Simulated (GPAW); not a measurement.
# SnTe (Fm-3m): G0W0 with GPAW, start to end, part 2 of 2

Wanted: ground state, empty states, screening and self-energy for SnTe (Fm-3m).

GPAW 26.7.0; PBE and many-body steps on it, plane waves. Known limits of the many-body steps: not at the basis limit; model gap, bands may invert with spin-orbit coupling; no spin-orbit coupling; coarse k mesh.

So far. Step 3 (Bands along the symmetry lines): The gap is 0.105 eV, as in the run before at this level. Step 4 (Empty states on the mesh, 4×4×4 mesh, 748 bands): On this mesh the gap is 0.105 eV.

The database entry behind the starting cell differs from later determinations by our own check (about 0.3 % short), so it need not match the best structure at ambient conditions.

**5. Screening and self-energy, 4×4×4 mesh, 343 bands, screening to 180 eV**

G0W0 replaces the xc potential by the self-energy, built once from these orbitals. Only a window of levels is corrected, while the sums run over the empty bands that the input names.

This step: G0W0 on PBE, plane waves, PAW.

Contents of run.py:

```python
import json
import numpy as np
from gpaw.mpi import world
from gpaw.response.g0w0 import G0W0

gw = G0W0('full.gpw',
    filename='gw',
    kpts=[0, 7],
    bands=(8, 12),
    ecut=180,
    nbands=343,
    integrate_gamma='WS',
    ppa=True)
gw.calculate()
res = {mode: {k: v for k, v in r.items() if k != 'sigma_eskwn'}
       for mode, r in gw.all_results.items()}

if world.rank == 0:
    with open('result.json', 'w') as f:
        json.dump(res, f, default=lambda x: x.tolist())
```

Started as:

```
mpirun -n 4 gpaw python run.py
```

Numbers of over 12 decimals in the logs are rounded to 6 here.

What it wrote:

```text
Using integrator: PointIntegrator
FrequencyGridDescriptor(from 0.000+0.000j to 0.000+27.211j eV, 2 points)
Nonperiodic BCs:  [False False False]
Using integrator: PointIntegrator
FrequencyGridDescriptor(from 0.000+0.000j to 0.000+27.211j eV, 2 points)
Nonperiodic BCs:  [False False False]
  ___  _ _ _
 |   || | | |
 | | || | | |
 |__ ||_____|
 |___|

BZ k-points: Symmetries present (total): 48

  [... matrices ...]
64 k-points: 4 x 4 x 4 Monkhorst-Pack grid + [1/8,1/8,1/8]
8 k-points in the irreducible part of the Brillouin zone
       k-points in crystal coordinates                weights
   0:     0.00000000    0.00000000    0.00000000          1/64
   1:     0.25000000    0.25000000    0.00000000          6/64
   2:     0.25000000    0.25000000    0.25000000          8/64
   3:     0.50000000    0.25000000   -0.25000000          6/64
   4:     0.50000000    0.25000000    0.25000000         12/64
   5:     0.50000000    0.50000000    0.00000000          3/64
   6:     0.50000000    0.50000000    0.25000000         24/64
   7:     0.50000000    0.50000000    0.50000000          4/64

Distributing spins, k-points and bands (1 x 2 x 4) over 4 processes
Number of blocks: 1

Quasi particle states:
k-points (IBZ indices): [0, 7]
Band range: (8, 12)
  [... matrices ...]
Computational parameters:
Plane wave cut-off: 180 eV
Number of bands: 343
Coulomb cutoff: None
Broadening: 0.1 eV

fxc modes: GW
Kernel: RPA
Using Godby-Needs plasmon-pole approximation:
  Fitting energy: i*E0, E0 = 1.000 Hartree
Summing all q:

Calculating screened Coulomb potential
No Coulomb truncation
FrequencyGridDescriptor(from 0.000+0.000j to 0.000+27.211j eV, 2 points)
Removing empty qpoint cache files...

Calculating chi0 body with:
    Ground state adapter containing:
    Number of spins: 1
    Number of kpoints: 64
    Number of irreducible kpoints: 8
    Number of completely occupied states: 10
    Number of partially occupied states: 10
    Occupied states memory: 2.109375 M / cpu

    Linear response parametrization:
    q_c: [0.0, 0.0, 0.0]
    Number of frequency points: 2
    Planewave cutoff: 180.0
    Number of bands: 343
    Number of planewaves: 331
    Broadening (eta): 1e-06
    comm.size: 4
    kncomm.size: 4
    blockcomm.size: 1

    Memory estimate of potentially large arrays:
        chi0_wGG: 3.343536 M / cpu
Integrating chi0 body.

Symmetries of q_c:
    Direct symmetries (Uq -> q): 48
    Indirect symmetries (TUq -> q): 0
In total 48 allowed symmetries.

  [... matrices ...]
8 groups of equivalent kpoints. 87.5% reduction.

Integral kind: response function
Integrating chi0 head and wings.

Symmetries of q_c:
    Direct symmetries (Uq -> q): 48
    Indirect symmetries (TUq -> q): 0
In total 48 allowed symmetries.

  [... matrices ...]
8 groups of equivalent kpoints. 87.5% reduction.

Integral kind: response function wings

Calculating chi0 body with:
    Ground state adapter containing:
    Number of spins: 1
    Number of kpoints: 64
    Number of irreducible kpoints: 8
    Number of completely occupied states: 10
    Number of partially occupied states: 10
    Occupied states memory: 2.109375 M / cpu

    Linear response parametrization:
[... the further q-points ...]

Results:
f:      Occupation numbers
eps:     KS-eigenvalues [eV]
vxc:     KS vxc [eV]
exx:     Exact exchange [eV]
sigma:   Self-energies [eV]
dsigma:  Self-energy derivatives
Z:       Renormalization factors
qp:      QP-energies [eV]

k-point 0 (0): (0.000, 0.000, 0.000)                GW
band       f     eps     vxc     exx   sigma  dsigma       Z      qp
                                                                   GW
   8   1.000   4.305 -13.355 -15.236   1.386  -0.318   0.759   3.929
   9   1.000   4.305 -13.355 -15.236   1.386  -0.318   0.759   3.929
  10   0.000   9.802 -12.782  -7.997  -4.896  -0.324   0.755   9.718
  11   0.000   9.802 -12.782  -7.997  -4.896  -0.324   0.755   9.718

k-point 1 (7): (0.500, 0.500, 0.500)                GW
band       f     eps     vxc     exx   sigma  dsigma       Z      qp
                                                                   GW
   8   1.000   4.645 -13.655 -15.312   1.168  -0.305   0.766   4.271
   9   1.000   6.467 -11.454 -10.547  -1.203  -0.282   0.780   6.236
  10   0.000   6.573 -14.338 -12.059  -2.462  -0.289   0.776   6.430
  11   0.000   6.817 -11.564  -8.539  -3.365  -0.290   0.775   6.554
```

Elapsed: 3.8 min, on 4 MPI ranks of Arm Neoverse V1, shared host; peak memory 1.6 GiB; 15 min of CPU time.

This step gave:

| Property | Result |
| --- | --- |
| G0W0 gap on the points computed | 0.1940 eV |
| least direct G0W0 gap on the computed points | 0.1940 eV |
| Z at the valence top | 0.7803 |
| Z at the conduction bottom | 0.7758 |
| starting gap on the mesh | 0.1055 eV |
| k of the valence top | 0.5, 0.5, 0.5 |
| k of the conduction bottom | 0.5, 0.5, 0.5 |

The gap on the mesh goes from 0.11 eV to 0.19 eV, a correction of +0.09 eV.

Limits: finite bands, cutoff and mesh; model gap, bands may invert with spin-orbit coupling; no spin-orbit coupling; coarse k mesh. v1 is the top filled band, c1 the lowest empty one. Levels before and after the correction, in eV, zero at the valence-band top of each column:

```csv
,conduction bottom,valence top
Kohn-Sham,0.11,0.00
G0W0,0.19,0.00
```

```csv
,level,energy (eV)
Kohn-Sham,(0.5 0.5 0.5) v2,-1.822
Kohn-Sham,(0.5 0.5 0.5) v1,0.000
Kohn-Sham,(0.5 0.5 0.5) c1,0.105
Kohn-Sham,(0.5 0.5 0.5) c2,0.350
G0W0,(0.5 0.5 0.5) v2,-1.966
G0W0,(0.5 0.5 0.5) v1,0.000
G0W0,(0.5 0.5 0.5) c1,0.194
G0W0,(0.5 0.5 0.5) c2,0.317
```

**6. Where the time went**

Times are wall times on 4 MPI ranks of Arm Neoverse V1, shared host, good to a factor of about two.

```csv
step,time,share,memory (GiB)
ground state,6.1 s,2 %,0.63
bands along the symmetry lines,10 s,4 %,0.68
empty states on the mesh,15 s,6 %,1.3
screening and self-energy,3.8 min,88 %,1.6
```

**7. What came out**

```
PBE gap              : 0.11 eV, direct
G0W0 gap on the mesh : 0.19 eV
GW settings          : 4×4×4 mesh, 343 bands, screening to 180 eV, Godby-Needs plasmon pole
known limits         : not at the basis limit; model gap, bands may invert with spin-orbit coupling; no spin-orbit coupling; coarse k mesh
```

In words: G0W0 moves the gap on the mesh from 0.11 eV to 0.19 eV (+0.09 eV), with Z of 0.78 and 0.78 at the edges. Only 2 of the mesh's irreducible points were corrected, so a valley elsewhere could overtake. The dearest step here is «screening and self-energy». Bands and cutoff are finite, so the gap is not at the basis limit. The miss can reach some tenths of an eV and take either sign; the mesh is an error of its own. These stock PAW sets were not made for GW; the filled d or f shell of Te lies in the frozen core, which bears on start and correction. In the G0W0 run levels were corrected at 2 k points alone, so a gap called «on the mesh» is the least over those, and an edge elsewhere would be missed. The 4×4×4 mesh is coarse for this cell, which bears on the long-range parts of exchange and screening. With atoms this heavy and so narrow a gap, spin-orbit coupling can invert the bands. These scalar-relativistic gaps are then model values, not to be set against experiment, and a spin-orbit change taken from DFT can't simply be added.

[Paths, hosts, dates, memory and timing lines, banners, echoed tables and standing remarks are left out of the program output.]

[Logs are printed without paths, hosts, clocks, repeated set-up lines and the standing remarks that a program may print on its own settings, such as how far it seeks lower states.]

[Runs of the session that timed out or met a known fault of the program may be left out.]

[Hosts, paths, dates, database ids (printed as entryN), source tags and the programs' standing remarks are cut or masked in the printed files.]
